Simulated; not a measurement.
# Angle-resolved view of monolayer T-ZrS2, part 3 of 3

How far below the vacuum do the levels of monolayer T-ZrS2 lie, and where along the normal do they sit?

DFT, PBEsol, plane-wave PAW, default files, scalar-relativistic (the session's first sound run).

So far, ionisation potential, upper face (eV): step 2 (relaxation) 6.37; step 3 (layer-resolved bands, DOS and potential) 6.38.

## 4. With spin–orbit coupling

This step: DFT, PBEsol, plane-wave PAW, default files, with spin-orbit coupling.

Spin–orbit coupling splits and shifts levels of heavy atoms, so the bands are solved again with spinors.

File input.yaml:

```yaml
crystal:
  lattice:
    - [3.6299990409, -3.0e-10, 0.0]
    - [-1.8149995202, 3.1436713853, 0.0]
    - [0.0, 0.0, 17.91564]
  atoms:
    - { symbol: S, position: [0.3333333333, 0.6666666667, 0.5806555874] }
    - { symbol: Zr, position: [0.0, 0.0, 0.5] }
    - { symbol: S, position: [0.6666666667, 0.3333333333, 0.4193444126] }
kpoints:
  mp_grid: { grid: [12, 12, 1] }
  band_path:
    path:
      - [0.3333333333333, 0.3333333333333, 0.0]
      - [0.0, 0.0, 0.0]
      - [0.5, 0.0, 0.0]
      - [0.3333333333333, 0.3333333333333, 0.0]
    npoints: 20
scf:
  occupations: { method: fermi_dirac, width: 0.02 }
  n_extra_bands: 16
hamiltonian:
  xc: pbesol
  pseudopotentials: { kind: paw_fr }
output:
  forces: true
  write_potential: true
  volumetric_format: []
  fatbands: true
magnetization:
  noncollinear: true
  spin_orbit: true
```

Run with:

```bash
$ dft run input.yaml --threads 4 --pin off --max-ram 10240MiB --backend cpu --events-out ev --progress --plain --runs-dir out
```

Numbers of over 12 decimals in the logs are rounded to 6 here.

Output:

```text
[...]
non-collinear run that drives no moment, with spin-orbit: no starting moment large enough to seed its density (crystal.atoms[].spin), no starting occupations that ask for one, no magnetisation constraint and no magnetic field, so the semilocal B_xc is pinned to zero
Crystal: 3 atoms, lattice volume = 204.445 Å³
Basis set: ecut = 420 eV, 3923 PW (Γ), exchange–correlation on 50×50×240 points (8 copies of the dense FFT grid, shifted against one another)
Bands: 40, of which v1, the nominal top of the filled ones, is band 24 counted from 1 (23 counted from 0)
Symmetry: 12 space group operations + 12 with time reversal
[...]
k-points: 19 of 144
Projection manifold: j_resolved (fully-relativistic pseudo-atomic orbitals)
[...]
SCF iter   1: F=—  HF=-5904.773592 eV  |F-HF|=—  |Δ(HF+E_count)|=         —  Δρ=2.81e-2  dr2=2.53e0  dr2_m=0.00e0 (ungated)  ethr=3.10e-3  |M|=0.00e0 ∫|m|=0.00e0 μB  |m|>n=0.0e0 m-floor=0.0e0 τ_xc=0.0e0  β_m=0.30  ⟨swp⟩=9.6  Hψ=2462  notcnv=0  defer=78
[...]
SCF iter   8: F=-5903.962494 eV  HF=-5903.962494 eV  |F-HF|=8.50e-10  |Δ(HF+E_count)|=   1.13e-7  Δρ=3.16e-6  dr2=1.40e-8  dr2_m=0.00e0 (ungated)  ethr=4.17e-10  |M|=0.00e0 ∫|m|=0.00e0 μB  |m|>n=0.0e0 m-floor=0.0e0 τ_xc=0.0e0  ⟨swp⟩=24.3  Hψ=3824  notcnv=0
SCF 1 converged in 8 iterations: F = -5903.962494 eV  dr2 = 1.40e-8
[...]
SCF converged after 8 iterations
Magnetization: |M| = 0.0000 μB,  M = (+0.0000, +0.0000, +0.0000) μB
Absolute magnetization: 0.0000 μB (∫|m|)
  site 0: m = (+0.0000, +0.0000, +0.0000) μB, |m| = 0.0000 μB  (R = 1.05 Å)
  site 1: m = (+0.0000, +0.0000, +0.0000) μB, |m| = 0.0000 μB  (R = 1.05 Å)
  site 2: m = (+0.0000, +0.0000, +0.0000) μB, |m| = 0.0000 μB  (R = 1.05 Å)
Free energy (F): -5903.962494 eV
[...]
Internal energy: -5903.962494 eV  (E = F + TS)
E sigma→0 (E₀):  -5903.962494 eV
Fermi energy:    -1.431549 eV
[...]
--- Forces (eV/Å), atoms counted from 1 ---
  atom   1  S     -0.00000000    -0.00000000     0.04961500
  atom   2  Zr    -0.00000000    -0.00000000     0.00000000
  atom   3  S      0.00000000     0.00000000    -0.04961500
  max |Σ_I F_I| component: 2.78e-17 eV/Å
--- Band table (eV; the first three rows and the last of 19) ---
  k-point 0: bands = [... 20 lower, -2.0035, -2.0035, -1.9190, -1.9190, -0.3415, -0.3415, -0.3370, -0.3370, ... 12 higher]
  k-point 1: bands = [... 20 lower, -2.4587, -2.4587, -2.1764, -2.1764, -0.2637, -0.2637, -0.0714, -0.0714, ... 12 higher]
  k-point 2: bands = [... 20 lower, -2.5762, -2.5762, -2.4260, -2.4260, -0.3342, -0.3342, 0.4385, 0.4385, ... 12 higher]
  k-point 18: bands = [... 20 lower, -3.8494, -3.8494, -3.5896, -3.5896, 0.4227, 0.4227, 1.1878, 1.1878, ... 12 higher]
```

The job ended after 36 s (4 threads of Arm Neoverse V2, shared host; peak memory 0.97 GiB).

This step gave:

- free energy: -5903.9625 eV
- Fermi energy: -1.432 eV
- gap on the k-mesh: 0.9996 eV
- gap on the path: 0.9996 eV
- least direct gap on the path: 1.578 eV
- valence top on path: 0 eV
- ionisation potential, upper face: 6.333 eV
- upper vacuum level less the lowest empty level (Kohn–Sham affinity): 5.334 eV
- ionisation potential, lower face: 6.333 eV

The electronic bands at the labelled points (eV, zero at the valence-band maximum; v1 is the highest filled band, c1 the lowest empty one):

| point | v4 | v3 | v2 | v1 | c1 | c2 | c3 | c4 |
| --- | --- | --- | --- | --- | --- | --- | --- | --- |
| K | -1.93 | -1.93 | -1.67 | -1.67 | 2.34 | 2.34 | 3.11 | 3.11 |
| halfway | -1.65 | -1.65 | -0.56 | -0.56 | 2.01 | 2.01 | 2.30 | 2.30 |
| Γ | -0.09 | -0.09 | 0.00 | 0.00 | 1.58 | 1.58 | 1.58 | 1.58 |
| halfway | -0.94 | -0.94 | -0.54 | -0.54 | 1.38 | 1.38 | 2.81 | 2.81 |
| M | -1.27 | -1.27 | -0.98 | -0.98 | 1.00 | 1.00 | 3.41 | 3.41 |
| halfway | -1.90 | -1.90 | -1.32 | -1.32 | 1.73 | 1.73 | 3.31 | 3.31 |
| K | -1.93 | -1.93 | -1.67 | -1.67 | 2.34 | 2.34 | 3.11 | 3.11 |

The two runs compared:

| quantity | this run | base run | difference |
| --- | --- | --- | --- |
| ionisation potential, upper face (eV) | 6.3335 | 6.3769 | -0.0434 |
| upper vacuum level less the lowest empty level (Kohn–Sham affinity) (eV) | 5.334 | 5.335 | -0.00100 |
| gap on the k-mesh (eV) | 0.99957 | 1.0419 | -0.0423 |

One result that differs is the gap on the k-mesh, 1.000 eV against 1.04 eV.

## 5. Outcome

| Item | Value |
| --- | --- |
| ionisation potential | 6.38 eV |
| electron affinity (Kohn–Sham) | 5.33 eV |

What this shows: The valence top of monolayer T-ZrS2 lies 6.38 eV below the vacuum and the lowest empty level 5.33 eV without spin–orbit coupling (6.33 and 5.33 eV with it). The gap on the path is indirect, from Γ to M; with spin–orbit coupling it is indirect, from Γ to M, 1.00 eV. At 21.2 eV the valence spectrum has its highest listed peaks within 9.85 eV at 0.6 eV (S 3p), 1.2 eV (S 3p), 2.4 eV (Zr 4d) and 3.2 eV (Zr 4d). At 1486.7 eV the valence spectrum has its highest listed peaks within 13 eV at 0.6 eV (S 3p), 1.2 eV (S 3p), 2.4 eV (mixed, S 3p leading), 3.2 eV (S 3p) and 11.4 eV (S 3s), and the deeper Zr 4p line at 26.8 eV is higher still (without the spin–orbit splitting that a measurement shows). The shell named is the one with most of the intensity, cross sections included, not always the one with most states there. With spin-orbit coupling on, the ionisation potential moves from 6.38 to 6.33 eV. The in-plane lattice is the parent's, not this functional's own, and band edges are sensitive to such strain. The affinity uses the Kohn–Sham gap, which is too small, so the true affinity is lower and the true ionisation potential usually higher.

[Logs are printed without paths, hosts, clocks, repeated set-up lines and the standing remarks that a program may print on its own settings, such as how far it seeks lower states.]

[Hosts, paths, dates, database ids (printed as entryN), source tags and the programs' standing remarks are cut or masked in the printed files.]

[Maps of the electrostatic potential energy from the program leave out the sawtooth potential of an applied field or a dipole correction, so their vacuum need not be flat; work functions include it.]
